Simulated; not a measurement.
# The (100) face of fcc Al (6-atom slab): surface electronic structure, part 2 of 3

Wanted: the bands by layer, the work function or ionisation potential, and valence spectra of the (100) face of fcc Al (6-atom slab).

What experiments report for this system:
- Work function, clean Al(100): 4.41 eV (quoted literature experimental value). Quoted in “Microstructure, Corrosion and Mechanical Properties of TiC Particles/Al-5Mg Composite Fillers for Tungsten Arc Welding of 5083 Aluminum Alloy”, 2019, pmc:6766326.
- Band energy, surface-state band bottom at Gamma-bar, energy below Fermi level: 2.76 eV (angle-resolved UPS (He I); sputtered and annealed clean single-crystal surface; Band bottom from a parabolic fit to the photoemission dispersion; Table II credits the experimental values to ref. 10). Quoted in “Theoretical analysis of the electronic structure of the stable and metastable c(2x2) phases of Na on Al(001): Comparison with angle-resolved ultra-violet photoemission spectra”, 1998, arxiv:cond-mat/9808012.

DFT, PBEsol, plane-wave PAW, default files, scalar-relativistic.

So far, work function, upper face (eV): step 3 (relaxing the atoms) 4.32.

### Step 4. Bands by layer (continued)

Sums over each group's atoms; a table of it gives point samples, which can step over narrow peaks. Table of DOS of the group by E, zero at the Fermi level; 7 of 10 lines; values in states/eV:

```
E (eV)  other layers: Al 3p  layer 3: Al 3p  middle: Al 3p  layer 2: Al 3p  layer 1: Al 3p  other layers: Al 3s  layer 1: Al 3s
 -11.5                    0               0              0               0               0                    0               0
 -11.0              0.00631         0.00248        0.00248         0.00342         0.00289               0.0165         0.00396
 -10.5               0.0371          0.0295         0.0295          0.0238          0.0133               0.0502          0.0113
 -10.0               0.0802          0.0874         0.0874          0.0470          0.0332                0.116          0.0355
  -9.5                0.116           0.101          0.101          0.0736          0.0421                0.101          0.0283
  -9.0                0.166           0.114          0.114           0.117          0.0495                0.127          0.0544
  -8.5                0.181           0.109          0.109           0.122          0.0594                0.117          0.0550
  -8.0                0.230           0.145          0.145           0.151          0.0785                0.132          0.0557
  -7.5                0.325           0.159          0.159           0.230          0.0950                0.182          0.0978
  -7.0                0.297           0.150          0.150           0.198          0.0983                0.155          0.0942
  -6.5                0.294           0.160          0.160           0.193           0.101                0.152          0.0832
  -6.0                0.263           0.147          0.147           0.168          0.0959                0.138          0.0801
  -5.5                0.415           0.275          0.275           0.255           0.161                0.254           0.151
  -5.0                0.348           0.220          0.220           0.200           0.149                0.209           0.129
  -4.5                0.386           0.230          0.230           0.208           0.178                0.230           0.126
  -4.0                0.376           0.233          0.233           0.215           0.162                0.194           0.110
  -3.5                0.462           0.198          0.198           0.225           0.237                0.251           0.139
  -3.0                0.513           0.299          0.299           0.251           0.262                0.261           0.156
  -2.5                0.559           0.285          0.285           0.288           0.272                0.315           0.195
  -2.0                0.589           0.239          0.239           0.264           0.325                0.207           0.127
  -1.5                0.585           0.254          0.254           0.229           0.355                0.233           0.136
  -1.0                0.679           0.252          0.252           0.274           0.405                0.235           0.137
  -0.5                0.602           0.236          0.236           0.266           0.336                0.180           0.113
   0.0                0.584           0.278          0.278           0.204           0.380                0.228           0.111
   0.5                0.682           0.273          0.273           0.254           0.428                0.227          0.0952
   1.0                0.689           0.309          0.309           0.265           0.424                0.278           0.112
   1.5                0.694           0.257          0.257           0.258           0.436                0.200          0.0926
```

This run's widths, added to any smearing of the DOS itself: Gaussian 0.45 eV, Lorentzian 0.2 eV plus 0.08 an eV of depth. The intensity by binding energy, zero at the Fermi level; values in % of the maximum within 13 eV:

```
binding energy (eV)  21.2 eV  100 eV  400 eV  1486.7 eV  8047.8 eV
               -1.0     4.33    4.12    4.28       4.37       4.38
               -0.5     9.33    9.27    9.39       9.40       9.37
                0.0     47.4    49.2    48.8       47.8       47.2
                0.5     84.3    87.4    86.2       84.0       82.9
                1.0     98.0    99.1    98.5       98.3       98.3
                1.5     96.2    95.5    95.8       95.2       94.4
                2.0     93.3    90.6    92.1       91.5       90.3
                2.5     97.6    87.7    93.3       96.5       96.8
                3.0     94.5    82.1    89.5       94.9       96.4
                3.5     90.8    77.0    85.3       91.9       94.0
                4.0     80.8    66.9    75.9       82.4       84.4
                4.5     78.6    63.6    73.3       80.4       82.5
                5.0     76.7    61.0    71.0       78.1       80.1
                5.5     74.4    58.2    68.6       75.9       78.0
                6.0     65.9    51.3    61.0       67.9       70.1
                6.5     60.9    47.0    56.6       63.6       65.9
                7.0     57.7    43.9    53.5       60.5       63.0
                7.5     53.3    39.6    49.2       56.4       59.1
                8.0     46.7    34.0    43.0       50.3       53.1
                8.5     42.5    29.9    38.9       46.4       49.5
                9.0     37.7    25.4    34.2       42.0       45.4
                9.5     31.9    20.4    28.5       36.5       40.1
               10.0     26.5    15.9    23.3       31.2       35.0
               10.5     19.3    10.9    16.7       23.3       26.7
               11.0     11.7    6.56    10.1       14.3       16.5
               11.5        -    3.82    5.68       7.77       8.83
               12.0        -    2.51    3.57       4.71       5.28
               12.5        -    1.84    2.54       3.27       3.62
```

Maxima picked by a test of local sharpness, so broad peaks and shoulders can be missing; peaks within 0.45 eV of a curve's cut are left out. Valence peaks, by row:

```
photon energy (eV)  binding energy (eV)  height (% of the maximum within 13 eV)  main shell  its share (%)
              21.2                 3.15                                   95.11       Al 3s          82.47
              21.2                  2.4                                   98.55       Al 3s          80.96
              21.2                  1.2                                     100       Al 3s          77.53
               100                 1.15                                     100       Al 3p          62.91
               400                  3.1                                   89.77       Al 3s          64.35
               400                 2.35                                   94.79       Al 3s          61.82
               400                 1.15                                     100       Al 3s          57.19
              1487                 3.15                                   95.72       Al 3s          87.28
              1487                  2.4                                   97.17       Al 3s          86.12
              1487                 1.15                                     100       Al 3s          84.44
              8048                  3.2                                   97.53       Al 3s          98.02
              8048                  2.4                                   97.21       Al 3s          97.79
              8048                 1.15                                     100       Al 3s          97.57
```

From the Fermi level. Planar mean, electrostatic potential against z:

```
z (Å)  planar mean, electrostatic potential (eV)
  0.0                                       4.33
  0.5                                       4.33
  1.0                                       4.33
  1.5                                       4.33
  2.0                                       4.33
  2.5                                       4.33
  3.0                                       4.32
  3.5                                       4.32
  4.0                                       4.30
  4.5                                       4.25
  5.0                                       4.03
  5.5                                       3.28
  6.0                                      0.813
  6.5                                      -4.44
  7.0                                      -5.90
  7.5                                      -5.24
  8.0                                      -2.13
  8.5                                      -4.84
  9.0                                      -6.05
  9.5                                      -5.49
 10.0                                      -2.36
 10.5                                      -4.88
 11.0                                      -6.04
 11.5                                      -5.37
 12.0                                      -2.13
 12.5                                      -4.70
 13.0                                      -6.03
 13.5                                      -5.50
 14.0                                      -2.34
 14.5                                      -4.82
 15.0                                      -6.06
 15.5                                      -5.49
 16.0                                      -2.25
 16.5                                      -4.55
 17.0                                      -5.91
 17.5                                      -5.20
 18.0                                     -0.340
 18.5                                       2.90
 19.0                                       3.92
 19.5                                       4.22
 20.0                                       4.30
 20.5                                       4.32
 21.0                                       4.32
 21.5                                       4.32
 22.0                                       4.33
 22.5                                       4.33
 23.0                                       4.33
 23.5                                       4.33
```

Shapes are the site's partial DOS without matrix elements, which overweights lines from ligand s bands. Table of intensity by emission energy less the core level's binding energy, zero at the Fermi level; read off at these points; values in % of the unpolarised maximum:

```
emission energy less the core level's binding energy (eV)  Al K-beta  Al K-beta, E along x  Al K-beta, E along y  Al K-beta, E along z  Al L2,3
                                                    -12.0       3.53                  3.59                  3.59                  3.39     4.53
                                                    -11.0       7.90                  8.03                  8.03                  7.64     16.4
                                                    -10.0       18.0                  18.5                  18.5                  17.2     35.4
                                                     -9.0       30.1                  30.8                  30.8                  28.8     45.8
                                                     -8.0       41.0                  42.1                  42.1                  38.8     53.6
                                                     -7.0       50.9                  52.2                  52.2                  48.3     63.1
                                                     -6.0       59.0                  61.1                  61.1                  54.6     70.7
                                                     -5.0       67.2                  69.8                  69.8                  62.1     80.5
                                                     -4.0       74.1                  78.9                  78.9                  64.3     85.4
                                                     -3.0       85.3                  90.5                  90.5                  74.9     97.1
                                                     -2.3       92.8                  95.2                  95.2                  88.0     95.0
                                                     -2.0       95.5                  94.5                  94.5                  97.5     91.7
                                                     -1.2       99.9                  93.3                  93.3                   113     99.7
                                                     -1.1       99.6                  92.6                  92.6                   113     99.8
                                                     -1.0       98.9                  91.6                  91.6                   113     99.0
                                                      0.0       55.3                  50.1                  50.1                  59.8     46.0
                                                      1.0       8.81                  8.22                  8.22                  9.18     1.93
```

Shapes are the site's partial DOS without matrix elements, which overweights lines from ligand s bands. Emission peaks, by row:

```
                line  energy (eV)  height (%)
           Al K-beta        -1.25         100
Al K-beta, E along x         -2.3       95.22
Al K-beta, E along y         -2.3       95.22
Al K-beta, E along z         -1.1         113
             Al L2,3         -3.1       97.27
             Al L2,3        -1.15         100
```

The spectra weight each projected shell by its atomic cross section (Dirac–Hartree–Slater) and angular factor, for linear light with the analyser at 0° from the polarisation. Broadening, on top of any smearing of the DOS itself: a Gaussian of 0.45 eV and a Lorentzian of 0.2 eV plus 0.08 times the binding energy (full widths), Fermi edge at 300 K. Each atom is damped by exp[−depth/(λ cos θ)], θ = 75° from the normal, λ from the universal curve. Curves are cut 10 eV under the photon energy, above any shell that the free atom's threshold puts out of reach, or at the lower edge of the window: 11.2 eV at 21.2 eV, 12.8 eV at 100 eV, 12.8 eV at 400 eV, 12.8 eV at 1486.7 eV and 12.8 eV at 8047.8 eV. Dipole terms alone, which is rough above 3 keV; no background, satellites or final-state effects.

How the area divides among the shells (%):

```
shell  21.2 eV  100 eV  400 eV  1486.7 eV  8047.8 eV
Al 3s     82.1    46.1    64.0       87.2       98.0
Al 3p     17.9    53.9    36.0       12.8        2.0
```

Cross sections used, in Mb an electron:

```
shell  21.2 eV  100 eV  400 eV  1486.7 eV  8047.8 eV
Al 3s     0.15   0.053  0.0054     3.5e-4     4.3e-6
Al 3p    0.070   0.040  0.0019     4.0e-5     1.0e-7
```

Regions along c: top from 14.1 to 21.1 Å, middle from 10.5 to 13.6 Å.

States with weight above 0.08 nearest the zero at (½,0) of the zone, within the window kept, -8.0 to 1.9 eV (levels that the program groups as degenerate share a row):

```
E (eV)  weight, total  weight, top  weight, middle
 -2.74           2.00         0.42            0.90
 -2.13           2.00         0.82            0.17
 -1.44           2.00         0.43            0.84
 -1.07           2.00         0.67            0.63
 -0.80           2.00         0.77            0.24
  0.25           2.00         0.66            0.41
  0.38           2.00         0.72            0.54
  1.78           2.00         0.69            0.30
```

States with weight above 0.08 nearest the zero at Γ of the zone, within the window kept, -8.0 to 1.9 eV (levels that the program groups as degenerate share a row):

```
E (eV)  weight, total  weight, top  weight, middle
 -7.67           1.00         0.33            0.19
 -5.84           1.00         0.36            0.22
 -3.67           1.00         0.38            0.18
 -2.13           1.00         0.38            0.14
  0.69           1.00         0.37            0.25
```

States with weight above 0.08 nearest the zero at (0,½) of the zone, within the window kept, -8.0 to 1.9 eV (levels that the program groups as degenerate share a row):

```
E (eV)  weight, total  weight, top  weight, middle
 -6.46           2.00         0.42            0.88
 -5.82           2.00         0.81            0.17
 -4.71           2.00         0.68            0.62
 -3.33           2.00         0.66            0.37
 -1.53           2.00         0.71            0.46
  0.61           2.00         0.77            0.35
```

States with weight above 0.08 nearest the zero at (½,½) of the zone, within the window kept, -8.0 to 1.9 eV (levels that the program groups as degenerate share a row):

```
E (eV)  weight, total  weight, top  weight, middle
 -6.46           2.00         0.42            0.88
 -5.82           2.00         0.81            0.17
 -4.71           2.00         0.68            0.62
 -3.33           2.00         0.66            0.37
 -1.53           2.00         0.71            0.46
  0.61           2.00         0.77            0.35
```

The largest force component on a free atom is 0.022 eV/Å, so the atoms are at rest for these settings too. At the Fermi level the DOS is 2.43 states/eV a cell, and on the broadened curves Al 3p holds 68 % of the total there.

Measured cost: 10 s on 2 threads of Arm Neoverse V1, shared host (SCF, states at listed k-points, fields at the nuclei and DOS, PBEsol, Al, 6 atoms, k-mesh 18×18×1, cutoff 420 eV).

(Part 2 of 3 ends here.)

[Logs are printed without paths, hosts, clocks, repeated set-up lines and the standing remarks that a program may print on its own settings, such as how far it seeks lower states.]

[Hosts, paths, dates, database ids (printed as entryN), source tags and the programs' standing remarks are cut or masked in the printed files.]

[Maps of the electrostatic potential energy from the program leave out the sawtooth potential of an applied field or a dipole correction, so their vacuum need not be flat; work functions include it.]
